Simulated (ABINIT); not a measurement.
# RbCl (Pm-3m): G0W0 in ABINIT against the exchange cutoff, part 2 of 2

How does the gap of RbCl (Pm-3m) converge in the exchange cutoff?

ABINIT 10.8.3; LDA and many-body steps on it, plane waves. Known limits of the many-body steps: not at the basis limit; no spin-orbit coupling; coarse k mesh.

So far. Step 2 (Screening, 2×2×2 mesh, 33 bands, screening to 106.1 eV): Local fields lower ε∞ by 14 %. On a Γ-centred mesh this coarse the value itself is usually too large, while a short band sum pulls it down.

## Step 5: 9.6 Ha

Level of this step: G0W0 on LDA, plane waves, norm-conserving pseudopotentials (ABINIT).

The self-energy is evaluated for the states that the input lists, and the levels follow from it, in one-shot runs by the linearised quasiparticle equation.

File run.abi:

```
acell 3*1.0 Angstrom
rprim 
  3.935970510000 0.000000000000 0.000000000000
  0.000000000000 3.935970510000 0.000000000000
  0.000000000000 0.000000000000 3.935970510000
ntypat 2
znucl 37 17
natom 2
typat 1 2
xred 
  0.000000000000 0.000000000000 0.000000000000
  0.500000000000 0.500000000000 0.500000000000
pp_dirpath "pseudos"
pseudos "Rb.upf, Cl.upf"
ecut 24
ngkpt 2 2 2
nshiftk 1
shiftk 0 0 0
kptopt 1
chksymbreak 0
istwfk *1
occopt 1
irdwfk 1
optdriver 4
nband 33
gwcalctyp 0
ecutsigx 9.6
symsigma 1
nkptgw 2
kptgw 
  0.5000000000 0.5000000000 0.0000000000
  0.0000000000 0.0000000000 0.0000000000
bdgw 
  6 10
  6 11
ecuteps 3.9
irdscr 1
ppmodel 1
indata_prefix "in"
outdata_prefix "out"
tmpdata_prefix "tmp"
```

The run is started by

```
$ OMP_NUM_THREADS=1 mpirun -n 4 abinit run.abi > log
```

The program printed:

```text
.Version 10.8.3 of ABINIT. v10.8.2 released Aug 2026.

 Symmetries : space group Pm -3 m (#221); Bravais cP (primitive cubic)
[... echo of the input left out ...]
== DATASET  1 ==================================================================
-   mpi_nproc: 4, omp_nthreads: 1 (-1 if OMP is not activated)

--- !DatasetInfo
iteration_state: {dtset: 1, }
dimensions: {natom: 2, nkpt: 4, mband: 33, nsppol: 1, nspinor: 1, nspden: 1, mpw: 2360, }
cutoff_energies: {ecut:  24.0, pawecutdg:  -1.0, }
[...]
Band     E0 <VxcDFT>   SigX SigC(E0)      Z dSigC/dE  Sig(E)    E-E0       E
[...]
10   5.467  -8.181  -3.331  -2.714   0.861  -0.161  -6.341   1.841   7.308
       11   5.467  -8.181  -3.331  -2.714   0.861  -0.161  -6.341   1.841   7.308

== END DATASET(S) ==============================================================
================================================================================

 -outvars: echo values of variables after computation  --------
           etotal      0.0000000000E+00
            nband          33
             nkpt           4
          spgroup         221
 [... the other variables as echoed above ...]

 Calculation completed.
```

Run time: 2.4 s. Hardware: 4 MPI ranks of Arm Neoverse V2, shared host; peak memory 0.09 GiB.

This step gave:

- G0W0 gap on the points computed: 7.26 eV
- starting gap on the mesh: 4.524 eV
- k of the valence top: 0.5, 0.5, 0
- k of the conduction bottom: 0, 0, 0
- least direct G0W0 gap on the computed points: 7.35 eV

The gap on the mesh goes from 4.52 eV to 7.26 eV, a correction of +2.74 eV.

## Step 6: 16.8 Ha

Changes to run.abi since step 5:

```diff
@@ -26,3 +26,3 @@
 gwcalctyp 0
-ecutsigx 9.6
+ecutsigx 16.8
 symsigma 1
```

The program printed:

```text
.Version 10.8.3 of ABINIT. v10.8.2 released Aug 2026.

 Symmetries : space group Pm -3 m (#221); Bravais cP (primitive cubic)
[... echo of the input left out ...]
== DATASET  1 ==================================================================
-   mpi_nproc: 4, omp_nthreads: 1 (-1 if OMP is not activated)

--- !DatasetInfo
iteration_state: {dtset: 1, }
dimensions: {natom: 2, nkpt: 4, mband: 33, nsppol: 1, nspinor: 1, nspden: 1, mpw: 2360, }
cutoff_energies: {ecut:  24.0, pawecutdg:  -1.0, }
[...]
Band     E0 <VxcDFT>   SigX SigC(E0)      Z dSigC/dE  Sig(E)    E-E0       E
[...]
10   5.467  -8.181  -3.334  -2.714   0.861  -0.161  -6.344   1.838   7.305
       11   5.467  -8.181  -3.334  -2.714   0.861  -0.161  -6.344   1.838   7.305

== END DATASET(S) ==============================================================
================================================================================

 -outvars: echo values of variables after computation  --------
           etotal      0.0000000000E+00
            nband          33
             nkpt           4
          spgroup         221
 [... the other variables as echoed above ...]

 Calculation completed.
```

The job ended after 2.4 s (4 MPI ranks; peak memory 0.1 GiB; 9.4 s of CPU time).

This step gave:

| Quantity | Value |
| --- | --- |
| G0W0 gap on the points computed | 7.261 eV |
| starting gap on the mesh | 4.524 eV |
| k of the valence top | 0.5, 0.5, 0 |
| k of the conduction bottom | 0, 0, 0 |
| least direct G0W0 gap on the computed points | 7.351 eV |

Against the run before, the gap moves by +0.001 eV.

## Step 7: 24 Ha

Changes to run.abi since step 6:

```diff
@@ -26,3 +26,3 @@
 gwcalctyp 0
-ecutsigx 16.8
+ecutsigx 24
 symsigma 1
```

The program printed:

```text
.Version 10.8.3 of ABINIT. v10.8.2 released Aug 2026.

 Symmetries : space group Pm -3 m (#221); Bravais cP (primitive cubic)
[... echo of the input left out ...]
== DATASET  1 ==================================================================
-   mpi_nproc: 4, omp_nthreads: 1 (-1 if OMP is not activated)

--- !DatasetInfo
iteration_state: {dtset: 1, }
dimensions: {natom: 2, nkpt: 4, mband: 33, nsppol: 1, nspinor: 1, nspden: 1, mpw: 2360, }
cutoff_energies: {ecut:  24.0, pawecutdg:  -1.0, }
[...]
Band     E0 <VxcDFT>   SigX SigC(E0)      Z dSigC/dE  Sig(E)    E-E0       E
[...]
10   5.467  -8.181  -3.334  -2.714   0.861  -0.161  -6.344   1.838   7.305
       11   5.467  -8.181  -3.334  -2.714   0.861  -0.161  -6.344   1.838   7.305

== END DATASET(S) ==============================================================
================================================================================

 -outvars: echo values of variables after computation  --------
           etotal      0.0000000000E+00
            nband          33
             nkpt           4
          spgroup         221
 [... the other variables as echoed above ...]

 Calculation completed.
```

Elapsed: 2.5 s, on 4 MPI ranks; peak memory 0.11 GiB; 9.5 s of CPU time.

This step gave:

```
G0W0 gap on the points computed              : 7.261 eV
starting gap on the mesh                     : 4.524 eV
k of the valence top                         : 0.5, 0.5, 0
k of the conduction bottom                   : 0, 0, 0
least direct G0W0 gap on the computed points : 7.352 eV
```

Against the run before, the gap moves by +0.000 eV.

## Step 8: Side by side

Times are wall times on 4 MPI ranks of Arm Neoverse V2, shared host, good to a factor of about two. A run's time includes the screening step that it read.

| run | mesh | bands | screening cutoff (eV) | DFT gap (eV) | gap on the mesh (eV) | direct (eV) | ε∞ used | time |
| --- | --- | --- | --- | --- | --- | --- | --- | --- |
| 2.4 Ha | 2×2×2 | 33 | 106.1 | 4.524 | 6.847 | 6.936 | 3.13 | 4.3 s |
| 4.8 Ha | 2×2×2 | 33 | 106.1 | 4.524 | 7.151 | 7.240 | 3.13 | 4.5 s |
| 9.6 Ha | 2×2×2 | 33 | 106.1 | 4.524 | 7.260 | 7.350 | 3.13 | 4.6 s |
| 16.8 Ha | 2×2×2 | 33 | 106.1 | 4.524 | 7.261 | 7.351 | 3.13 | 4.6 s |
| 24 Ha | 2×2×2 | 33 | 106.1 | 4.524 | 7.261 | 7.352 | 3.13 | 4.7 s |

## Step 9: Outcome

- 2.4 Ha: 6.847 eV
- 4.8 Ha: 7.151 eV
- 9.6 Ha: 7.260 eV
- 16.8 Ha: 7.261 eV
- 24 Ha: 7.261 eV
- known limits: not at the basis limit; no spin-orbit coupling; coarse k mesh

What this shows: The setting moved: exchange cutoff. From 2.4 Ha to 24 Ha the gap moves by +0.41 eV. It holds to 0.03 eV from 9.6 Ha on. Bands and screening cutoff are coupled, so a series along one setting does not show full convergence. Below the screening cutoff the correlation part is cut too. Bands and cutoff are finite, so the gap is not at the basis limit. The miss can reach some tenths of an eV and take either sign; the mesh is an error of its own. In the G0W0 runs levels were corrected at 2 k points alone, so a gap called «on the mesh» is the least over those, and an edge elsewhere would be missed. The 2×2×2 mesh is coarse for this cell, which bears on the long-range parts of exchange and screening. The many-body steps are scalar-relativistic: spin-orbit coupling is not in them.

[Paths, hosts, dates, memory and timing lines, banners, echoed tables and standing remarks are left out of the program output.]

[Logs are printed without paths, hosts, clocks, repeated set-up lines and the standing remarks that a program may print on its own settings, such as how far it seeks lower states.]

[Runs of the session that timed out or met a known fault of the program may be left out.]

[Hosts, paths, dates, database ids (printed as entryN), source tags and the programs' standing remarks are cut or masked in the printed files.]

[G0W0 gaps are taken among the corrected bands and points alone; a level outside them can change the order at an edge.]

[Where the unnamed code stands beside ABINIT at settings called matched, ABINIT's density can come from a denser mesh and the files from another edition; pairs whose starting gaps differed by over 0.03 eV were left out, so agreement reads better than it is.]
